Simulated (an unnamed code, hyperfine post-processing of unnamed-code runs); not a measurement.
**Where the muon stops in NiO**

Aim: the sites at which an implanted muon comes to rest in NiO, and what a muon-spin experiment would see there. The muon is a hydrogen atom in the runs.

Method: DFT, PBE+U, plane-wave PAW, PAW set soft_2, collinear spin, scalar-relativistic, in the unnamed code.

## Step 1: Starting point

Symmetry: Fm-3m, No. 225, cubic system. The conventional cell has a = 4.172 Å, b = 4.172 Å, c = 4.172 Å, α = 90.00°, β = 90.00°, γ = 90.00°. Nearest to Ni lie 6 O at 2.09 Å. Nearest to O lie 6 Ni at 2.09 Å. Farther neighbours and most contacts between anions are not listed.

The magnetic order is assumed, not searched for: a collinear antiferromagnetic pattern that fits the cell.

## Step 2: The host

The host is run first, to get the moments from which the muon runs start.

Input file input.yaml:

```yaml
crystal:
  lattice:
    - [4.17180328, 4.17180328, 0.0]
    - [0.0, 4.17180328, 4.17180328]
    - [4.17180328, 0.0, 4.17180328]
  atoms:
    - { symbol: Ni, position: [0.0, 0.0, 0.0], spin: 2.0 }
    - { symbol: Ni, position: [0.5, 0.0, 0.0], spin: 2.0 }
    - { symbol: Ni, position: [0.0, 0.0, 0.5], spin: -2.0 }
    - { symbol: Ni, position: [0.5, 0.0, 0.5], spin: -2.0 }
    - { symbol: Ni, position: [0.0, 0.5, 0.0], spin: 2.0 }
    - { symbol: Ni, position: [0.5, 0.5, 0.0], spin: 2.0 }
    - { symbol: Ni, position: [0.0, 0.5, 0.5], spin: -2.0 }
    - { symbol: Ni, position: [0.5, 0.5, 0.5], spin: -2.0 }
    - { symbol: O, position: [0.25, 0.25, 0.25] }
    - { symbol: O, position: [0.75, 0.25, 0.25] }
    - { symbol: O, position: [0.25, 0.25, 0.75] }
    - { symbol: O, position: [0.75, 0.25, 0.75] }
    - { symbol: O, position: [0.25, 0.75, 0.25] }
    - { symbol: O, position: [0.75, 0.75, 0.25] }
    - { symbol: O, position: [0.25, 0.75, 0.75] }
    - { symbol: O, position: [0.75, 0.75, 0.75] }
magnetization:
  spin_polarized: true
kpoints:
  mp_grid: { grid: [3, 3, 3] }
scf:
  lower_state_search: "off"
  occupations: { method: fermi_dirac, width: 0.05 }
hamiltonian:
  xc: pbe
  hubbard: [{ species: Ni, l: d, u_eff: 6 }]
output:
  efg:
    contact_densities: true
    quadrupole_moments_barn: { Ni: 0.162, O: -0.02558 }
  forces: true
```

On the command line:

```console
> dft run input.yaml --threads 4 --pin off --max-ram 8192MiB --backend cpu --events-out ev --progress --plain --runs-dir out
```

Numbers of over 12 decimals in the logs are rounded to 6 here.

Log:

```text
[...]
Engine: dft, aarch64-unknown-linux-gnu
Pseudopotentials: kind: paw
Pseudopotential: Ni, paw, valence charge 18, recommended cutoff 420 eV (normal), Ni.paw
Pseudopotential: O, paw, valence charge 6, recommended cutoff 420 eV (normal), O.paw
Functional definition: PBE
  parameter kappa = 0.804
  parameter beta = 0.066725
  exchange = pbe_x(kappa = kappa, mu = beta*pi^2/3)
  correlation = pbe_c(beta = beta)
Crystal: 16 atoms, lattice volume = 145.212 Å³
Basis set: ecut = 420 eV, 2741 PW (Γ), exchange–correlation on 80×80×80 points (8 copies of the dense FFT grid, shifted against one another)
Bands: 125, of which v1, the nominal top of the filled ones, is band 96 counted from 1 (95 counted from 0)
Symmetry: 48 space group operations
Space group: R-3m (ITA 166), of the structure as read, at distance tolerance 5.3e-5 Å
[...]
atom   7  Ni     0.00000000     0.00000000     0.00000000
  atom   8  Ni     0.00000000    -0.00000000     0.00000000
[...]
atom  13  O     -0.00000000     0.00000000    -0.00000000
  atom  14  O     -0.00000000     0.00000000    -0.00000000
  atom  15  O      0.00000000    -0.00000000     0.00000000
  atom  16  O      0.00000000    -0.00000000     0.00000000
  max |Σ_I F_I| component: 6.55e-25 eV/Å
--- PAW observables at the nuclei: V_zz in 10²¹ V/m², potentials from the cell's mean, atoms counted from 1 ---
[...]
atom   7  Ni V_zz =    +0.018035   η = 0.0000   by run symmetry: allowed   C_q = +0.0706 MHz
            electrostatic potential = -3571.680108 V   contact ρ = 130388.826844 e/Å³   contact ρ_s (e/Å³): all electrons +2.938064, valence -2.053572
  atom   8  Ni V_zz =    +0.018035   η = 0.0000   by run symmetry: allowed   C_q = +0.0706 MHz
            electrostatic potential = -3571.680108 V   contact ρ = 130388.826844 e/Å³   contact ρ_s (e/Å³): all electrons +2.938064, valence -2.053572
[...]
Occupation matrices written to <dir>
[key lines of the parts left out:]
SCF converged after 12 iterations
Magnetization: 0.0000 μB (96.0000 up, 96.0000 down)
Free energy (F): -51238.423745 eV
Fermi energy:    14.672686 eV
```

Run time: 4.7 s. Hardware: 4 threads of Arm Neoverse V2, shared host; peak memory 0.81 GiB; 17 s of CPU time.

The magnetic ions carry 1.66 μB in their spheres.

The cell carries a net spin moment of 0.00 μB and an absolute one of 14.34 μB, so the moments cancel.

## Step 3: Start at (0.130, 0.113, 0.118), cell charge +1

The muon is put into a void, 1.74 Å from the nearest atom. The cell has one electron fewer, as for a bare positive muon.

Input file input.yaml:

```yaml
crystal:
  lattice:
    - [4.17180328, 4.17180328, 0.0]
    - [0.0, 4.17180328, 4.17180328]
    - [4.17180328, 0.0, 4.17180328]
  atoms:
    - { symbol: Ni, position: [0.0, 0.0, 0.0], spin: 1.7 }
    - { symbol: Ni, position: [0.5, 0.0, 0.0], spin: 1.7 }
    - { symbol: Ni, position: [0.0, 0.0, 0.5], spin: -1.7 }
    - { symbol: Ni, position: [0.5, 0.0, 0.5], spin: -1.7 }
    - { symbol: Ni, position: [0.0, 0.5, 0.0], spin: 1.7 }
    - { symbol: Ni, position: [0.5, 0.5, 0.0], spin: 1.7 }
    - { symbol: Ni, position: [0.0, 0.5, 0.5], spin: -1.7 }
    - { symbol: Ni, position: [0.5, 0.5, 0.5], spin: -1.7 }
    - { symbol: O, position: [0.25, 0.25, 0.25] }
    - { symbol: O, position: [0.75, 0.25, 0.25] }
    - { symbol: O, position: [0.25, 0.25, 0.75] }
    - { symbol: O, position: [0.75, 0.25, 0.75] }
    - { symbol: O, position: [0.25, 0.75, 0.25] }
    - { symbol: O, position: [0.75, 0.75, 0.25] }
    - { symbol: O, position: [0.25, 0.75, 0.75] }
    - { symbol: O, position: [0.75, 0.75, 0.75] }
    - { symbol: H, position: [0.12964, 0.11286, 0.11765] }
magnetization:
  spin_polarized: true
total_charge: 1
kpoints:
  mp_grid: { grid: [3, 3, 3] }
scf:
  lower_state_search: "off"
  occupations: { method: fermi_dirac, width: 0.05 }
hamiltonian:
  xc: pbe
  hubbard: [{ species: Ni, l: d, u_eff: 6 }]
output:
  efg:
    contact_densities: true
    quadrupole_moments_barn: { Ni: 0.162, O: -0.02558 }
  forces: true
# [... lines on directions and stored grids left out ...]
relax:
  f_tol: 0.03
  max_steps: 35
```

Log:

```text
[...]
Crystal: 17 atoms, lattice volume = 145.212 Å³
Basis set: ecut = 420 eV, 2741 PW (Γ), exchange–correlation on 80×80×80 points (8 copies of the dense FFT grid, shifted against one another)
Bands: 124, of which v1, the nominal top of the filled ones, is band 96 counted from 1 (95 counted from 0)
Symmetry: 1 space group operations
[...]
k-points: 14 of 27 (time reversal used)
[...]
Starting moments: Σ|m| = 13.6 μB on 8 of 17 sites
Starting magnetic order: compensated ferrimagnet; no operation exchanges its spin sublattices
[...]
SCF iter   1: F=—  HF=-51294.830888 eV  |F-HF|=—  |Δ(HF+E_count)|=         —  Δρ=3.22e-1 (↑3.22e-1 ↓3.22e-1)  dr2=3.54e2  dr2_m=3.15e1  M=0.027 μB ∫|m|=2.301 μB  β_m=0.30  ethr=3.10e-3  ⟨swp⟩=5.9  Hψ=11787  notcnv=0  defer=3
[...]
spin=Collinear: Kerker preconditioning applied to the charge; magnetization (m = ρ↑ − ρ↓) channel mixes plain (no charge-response kernel on spin).
SCF iter   2: F=—  HF=-51250.817085 eV  |F-HF|=—  |Δ(HF+E_count)|=    4.40e1  Δρ=6.56e-2 (↑6.56e-2 ↓6.37e-2)  dr2=4.70e0  dr2_m=1.93e0  M=-0.001 μB ∫|m|=10.631 μB  β_m=1.00  ethr=3.10e-3  ⟨swp⟩=4.0  Hψ=8715  notcnv=0  defer=375
[...]
SCF iter   7: F=—  HF=-51263.797869 eV  |F-HF|=—  |Δ(HF+E_count)|=    1.30e0  Δρ=6.32e-3 (↑6.32e-3 ↓6.02e-3)  dr2=1.49e-1  dr2_m=5.76e-3  M=0.000 μB ∫|m|=13.894 μB  β_m=0.30  ethr=4.76e-4  ⟨swp⟩=2.1  Hψ=4594  notcnv=0  defer=530
[...]
spin-set hold released at iteration 7 (site moments contracting): the magnetisation degrees of freedom join the quasi-Newton model from the next iteration; the mixer history was flushed
SCF iter   8: F=—  HF=-51264.726924 eV  |F-HF|=—  |Δ(HF+E_count)|=   9.29e-1  Δρ=6.75e-3 (↑6.59e-3 ↓6.75e-3)  dr2=1.30e-1  dr2_m=2.49e-2  M=0.000 μB ∫|m|=14.048 μB  β_m=0.60  ethr=7.75e-5  ⟨swp⟩=2.2  Hψ=6370  notcnv=0  defer=530
[...]
SCF iter  14: F=-51265.896517 eV  HF=-51265.896523 eV  |F-HF|=6.21e-6  |Δ(HF+E_count)|=   1.77e-5  Δρ=8.59e-5 (↑7.23e-5 ↓8.59e-5)  dr2=1.39e-5  dr2_m=1.46e-6  M=0.000 μB ∫|m|=14.421 μB  ethr=1.17e-8  ⟨swp⟩=7.7  Hψ=25398  notcnv=0
SCF 1 converged in 14 iterations: F = -51265.896517 eV  dr2 = 1.39e-5
[...]
relax step   1: F+E_penalty+E_count = -51265.89651696 eV  Δ(F+E_penalty+E_count) = +0.000e0 eV  max|allowed force component| = 1.110e0 eV/Å  Δτ_max = 0.0000 Å  (14 SCF iters, dr2 threshold 2.25e-5 eV, accepted)
[...]
Magnetization: -0.0000 μB (96.0000 up, 96.0000 down)
Absolute magnetization: 14.4306 μB (∫|ρ↑−ρ↓|, with the PAW one-centre terms)
[...]
Per-site moments (μB) at R_I (Å): [(1.606992, 0.768925), (1.606580, 0.768576), (-1.603668, 0.766980), (-1.676516, 0.857312), (1.674809, 0.856675), (1.669439, 0.835991), (-1.669345, 0.836581), (-1.669464, 0.836846), (0.000302827, 0.856675), (0.000298145, 0.856978), (0.00568814, 0.858512), (0.00911883, 0.826925), (-0.000406652, 0.409714), (0.00458364, 0.847397), (0.000144372, 0.844717), (0.000160797, 0.844404), (-0.000792678, 0.409714)]
Free energy (F): -51267.453542 eV
[...]
Internal energy: -51267.453542 eV  (E = F + TS)
E sigma→0 (E₀):  -51267.453542 eV
Fermi energy:    14.685532 eV
[...]
--- Forces (eV/Å), atoms counted from 1 ---
  atom   1  Ni     0.00300367     0.02256673    -0.01483929
  atom   2  Ni    -0.01807157    -0.01354832    -0.00416555
  atom   3  Ni    -0.00595769     0.01640458     0.01738787
  atom   4  Ni     0.01730701    -0.01377798     0.01250847
  atom   5  Ni    -0.01261167     0.00824638    -0.00584016
  atom   6  Ni     0.01104471    -0.01741316    -0.01313549
  atom   7  Ni    -0.01299807    -0.01615209     0.00392180
  atom   8  Ni     0.01908818     0.00942781     0.00957476
[...]
atom  14  O     -0.00173927     0.00080479     0.00160044
  atom  15  O     -0.00341677     0.00023597     0.00161783
  atom  16  O      0.00069949     0.00271794     0.00183316
  atom  17  H     -0.00358299     0.00581959     0.01113670
  max |Σ_I F_I| component: 1.04e-4 eV/Å
[...]
atom   4  Ni V_zz =    -0.154178   η = 0.0858   by run symmetry: allowed   C_q = -0.6039 MHz
[...]
atom   6  Ni V_zz =    +0.682371   η = 0.2049   by run symmetry: allowed   C_q = +2.6729 MHz
[...]
--- Band table (eV; the first three rows and the last of 28) ---
[...]
Occupation matrices written to <dir>
--- Relaxed structure (10 steps of the walk, 10 accepted, 0 SCFs on fresh bases) ---
  F+E_penalty+E_count = -51267.45354194 eV   max|allowed force component| = 2.257e-2 eV/Å
  atoms:
    - { symbol: Ni, position: [-0.018288, 0.017442, -0.019745] }
    - { symbol: Ni, position: [0.520213, 0.017528, -0.020106] }
    - { symbol: Ni, position: [-0.019050, 0.016441, 0.520816] }
    - { symbol: Ni, position: [0.497507, 0.00866073, 0.495496] }
    - { symbol: Ni, position: [-0.00149035, 0.503933, -0.00144751] }
    - { symbol: Ni, position: [0.498415, 0.511429, -0.00876374] }
    - { symbol: Ni, position: [-0.00698652, 0.510493, 0.497819] }
    - { symbol: Ni, position: [0.498103, 0.510545, 0.497694] }
    - { symbol: O, position: [0.247751, 0.252803, 0.247116] }
    - { symbol: O, position: [0.751633, 0.252828, 0.247162] }
    - { symbol: O, position: [0.247875, 0.253263, 0.750343] }
    - { symbol: O, position: [0.741232, 0.276294, 0.740697] }
    - { symbol: O, position: [0.250783, 0.747913, 0.249888] }
    - { symbol: O, position: [0.748047, 0.759614, 0.243656] }
    - { symbol: O, position: [0.244357, 0.759799, 0.747301] }
    - { symbol: O, position: [0.747903, 0.759778, 0.747257] }
    - { symbol: H, position: [0.181635, -0.045904, 0.182469] }
[key lines of the parts left out:]
SCF converged after 5 iterations
```

Wall time 4 min (4 threads); peak memory 1.1 GiB.

Step by step:

```csv
step,energy less that of the first step (eV),largest force component (eV/Å)
1,0.0000,1.1104
2,-0.2305,0.6023
3,-0.3534,0.4669
4,-0.4692,0.8891
5,-0.9307,1.4602
6,-1.1544,2.8396
7,-1.4937,0.4461
8,-1.5529,0.1573
9,-1.5570,0.0225
10,-1.5570,0.0226
```

The atoms that moved most (Å):

```csv
atom,dx,dy,dz,length
H17,0.487,-0.445,-0.392,0.768
Ni1,-0.159,-0.004,-0.010,0.159
Ni2,0.000,0.157,-0.011,0.158
Ni3,0.007,-0.011,0.155,0.156
O12,-0.075,0.073,0.071,0.127
Ni6,-0.043,0.041,0.011,0.061
Ni7,-0.038,0.015,0.035,0.054
Ni8,-0.018,0.036,0.034,0.053
```

The relaxed structure:

```
Ni O H
1.0
     4.17180    4.17180    0.00000
     0.00000    4.17180    4.17180
     4.17180    0.00000    4.17180
Ni O H
8 8 1
Direct
  0.98171 0.01744 0.98025
  0.52021 0.01753 0.97989
  0.98095 0.01644 0.52082
  0.49751 0.00866 0.49550
  0.99851 0.50393 0.99855
  0.49842 0.51143 0.99124
  0.99301 0.51049 0.49782
  0.49810 0.51055 0.49769
  0.24775 0.25280 0.24712
  0.75163 0.25283 0.24716
  0.24787 0.25326 0.75034
  0.74123 0.27629 0.74070
  0.25078 0.74791 0.24989
  0.74805 0.75961 0.24366
  0.24436 0.75980 0.74730
  0.74790 0.75978 0.74726
  0.18163 0.95410 0.18247
```

Nearest to the muon at the end: O 0.99 Å, Ni 1.86 Å, Ni 1.86 Å, Ni 1.86 Å, O 2.22 Å, O 2.22 Å. Contact field -0.056 T.

Local field by direction of the up moments, on the Cartesian axes of the input's lattice (dipolar tensor of the spin density, contact field, Lorentz field 0.000 T):

```csv
moments along,dipolar field (T),|B| (T),precession (MHz)
x,"0.206, 0.482, -0.200",0.543,73.6
y,"0.482, 0.208, 0.200",0.544,73.7
z,"-0.200, 0.200, -0.414",0.549,74.4
```

The relaxation ends 92 meV an atom lower, with a largest force component of 0.023 eV/Å.

## Step 4: Start at (0.086, 0.256, 0.256), cell charge +1

The muon is put 0.93 Å from its nearest atom, a rough guess at a bonding site. The cell has one electron fewer, as for a bare positive muon.

Changes to input.yaml since step 3:

```diff
@@ -22,3 +22,3 @@
     - { symbol: O, position: [0.75, 0.75, 0.75] }
-    - { symbol: H, position: [0.12964, 0.11286, 0.11765] }
+    - { symbol: H, position: [0.0865, 0.25599, 0.25599] }
 magnetization:
```

Log:

```text
[...]
Crystal: 17 atoms, lattice volume = 145.212 Å³
Basis set: ecut = 420 eV, 2741 PW (Γ), exchange–correlation on 80×80×80 points (8 copies of the dense FFT grid, shifted against one another)
Bands: 124, of which v1, the nominal top of the filled ones, is band 96 counted from 1 (95 counted from 0)
[... 1 set-up line as in the run before ...]
[...]
k-points: 14 of 27 (time reversal used)
[...]
Starting moments: Σ|m| = 13.6 μB on 8 of 17 sites
[...]
SCF iter   1: F=—  HF=-51294.876188 eV  |F-HF|=—  |Δ(HF+E_count)|=         —  Δρ=3.24e-1 (↑3.24e-1 ↓3.24e-1)  dr2=3.59e2  dr2_m=3.18e1  M=0.003 μB ∫|m|=2.221 μB  β_m=0.30  ethr=3.10e-3  ⟨swp⟩=5.4  Hψ=11679  notcnv=0  defer=28
[...]
atoms:
    - { symbol: Ni, position: [0.00314464, -0.00421563, -0.00292666] }
    - { symbol: Ni, position: [0.501021, -0.00512285, -0.0051547] }
    - { symbol: Ni, position: [-0.00571686, -0.026546, 0.513210] }
    - { symbol: Ni, position: [0.500997, -0.00544879, 0.500913] }
    - { symbol: Ni, position: [-0.00514795, 0.513011, -0.028533] }
    - { symbol: Ni, position: [0.501062, 0.500604, -0.00527794] }
    - { symbol: Ni, position: [-0.00591152, 0.510740, 0.512735] }
    - { symbol: Ni, position: [0.507453, 0.494649, 0.494421] }
    - { symbol: O, position: [0.264332, 0.242311, 0.242316] }
    - { symbol: O, position: [0.759179, 0.245594, 0.245618] }
    - { symbol: O, position: [0.251853, 0.248793, 0.745321] }
    - { symbol: O, position: [0.758008, 0.245261, 0.742872] }
    - { symbol: O, position: [0.251740, 0.745123, 0.249335] }
    - { symbol: O, position: [0.758915, 0.741374, 0.245555] }
    - { symbol: O, position: [0.251917, 0.745451, 0.745387] }
    - { symbol: O, position: [0.735539, 0.752087, 0.751591] }
    - { symbol: H, position: [0.058117, 0.312326, 0.308609] }
[key lines of the parts left out:]
SCF converged after 10 iterations
Magnetization: 0.0000 μB (96.0000 up, 96.0000 down)
Free energy (F): -51267.453681 eV
Fermi energy:    14.684883 eV
```

Run time: 4.5 min. Hardware: 4 threads; peak memory 1.1 GiB; 18 min of CPU time.

The steps of the relaxation:

```csv
step,energy less that of the first step (eV),largest force component (eV/Å)
1,0.0000,4.0002
2,-0.7061,1.9063
3,-0.9381,0.2289
4,-0.9516,0.3149
5,-0.9616,0.0820
6,-0.9871,0.2598
7,-0.9837,0.8797
8,-1.0073,0.1161
9,-1.0178,0.0328
10,-1.0179,0.0286
```

Relaxation step 7 was tried and not accepted.

The atoms that moved most (Å):

```csv
atom,dx,dy,dz,length
H17,0.101,0.117,0.455,0.480
Ni5,-0.141,0.033,-0.065,0.158
Ni3,0.031,-0.135,-0.056,0.149
Ni7,0.028,0.020,0.098,0.104
O16,-0.054,-0.052,0.015,0.076
O9,0.028,0.028,-0.064,0.075
O14,0.019,0.001,-0.055,0.058
O12,0.004,0.014,-0.050,0.051
```

The relaxed structure:

```xyz
17
Lattice="4.1718 4.1718 0.0000 0.0000 4.1718 4.1718 4.1718 0.0000 4.1718" Properties=species:S:1:pos:R:3 pbc="T T T"
Ni    0.0009   -0.0045   -0.0298
Ni    2.0687    2.0688   -0.0429
Ni    2.1172   -0.1346    2.0303
Ni    4.1798    2.0673    2.0670
Ni   -0.1405    2.1187    2.0211
Ni    2.0683    4.1788    2.0664
Ni    2.1144    2.1060    4.2697
Ni    4.1796    4.1806    4.1262
O     2.1136    2.1136    2.0218
O     4.1918    4.1917    2.0492
O     4.1600    2.0886    4.1473
O     6.2614    4.1854    4.1223
O     2.0904    4.1587    4.1487
O     4.1904    6.2589    4.1173
O     4.1606    4.1608    6.2195
O     6.2040    6.2061    6.2730
H     1.5299    1.5454    2.5904
```

Nearest to the muon at the end: O 0.99 Å, Ni 1.86 Å, Ni 1.86 Å, Ni 1.87 Å, O 2.21 Å, O 2.22 Å. Contact field 0.048 T.

Local field by direction of the up moments, on the Cartesian axes of the input's lattice (dipolar tensor of the spin density, contact field, Lorentz field 0.000 T):

```csv
moments along,dipolar field (T),|B| (T),precession (MHz)
x,"0.415, -0.196, 0.195",0.540,73.1
y,"-0.196, -0.207, -0.474",0.537,72.8
z,"0.195, -0.474, -0.209",0.537,72.8
```

The relaxation ends 60 meV an atom lower, with a largest force component of 0.029 eV/Å.

## Step 5: The sites together

```csv
start,cell charge,energy above the lowest of this charge (eV),nearest atoms (Å),contact field (T),"precession, moments along x, y, z (MHz)"
1,+1,0.00,"O 0.99, Ni 1.86",-0.056,"73.6, 73.7, 74.4"
2,+1,0.00,"O 0.99, Ni 1.86",0.048,"73.1, 72.8, 72.8"
```

## Step 6: What came out

| Item | Value |
| --- | --- |
| lowest site found | O 0.99, Ni 1.86 Å; precession 73.1, 72.8, 72.8 MHz for moments along x, y, z |

What this shows: The positive muon binds to one O at 0.99 Å. With the assumed pattern its spin would precess in zero field at 73, 73 or 73 MHz for moments along x, y or z. The field hangs on the pattern, which need not be the crystal's real order. Two starts end with the same nearest neighbours, probably on sites alike in the crystal; the cell's shape, the spin pattern and the force tolerance can still part their energies a little. Only a few starting points were tried, so a lower site may exist. The muon is held at rest: its zero-point motion, several tenths of an eV, can reorder sites and changes contact couplings. A charged cell sits in a uniform background, and the muon's images lie only 5.9 Å apart, which can shift site energies by tenths of an eV.

[Logs are printed without paths, hosts, clocks, repeated set-up lines and the standing remarks that a program may print on its own settings, such as how far it seeks lower states.]

[Hosts, paths, dates, database ids (printed as entryN), source tags and the programs' standing remarks are cut or masked in the printed files.]
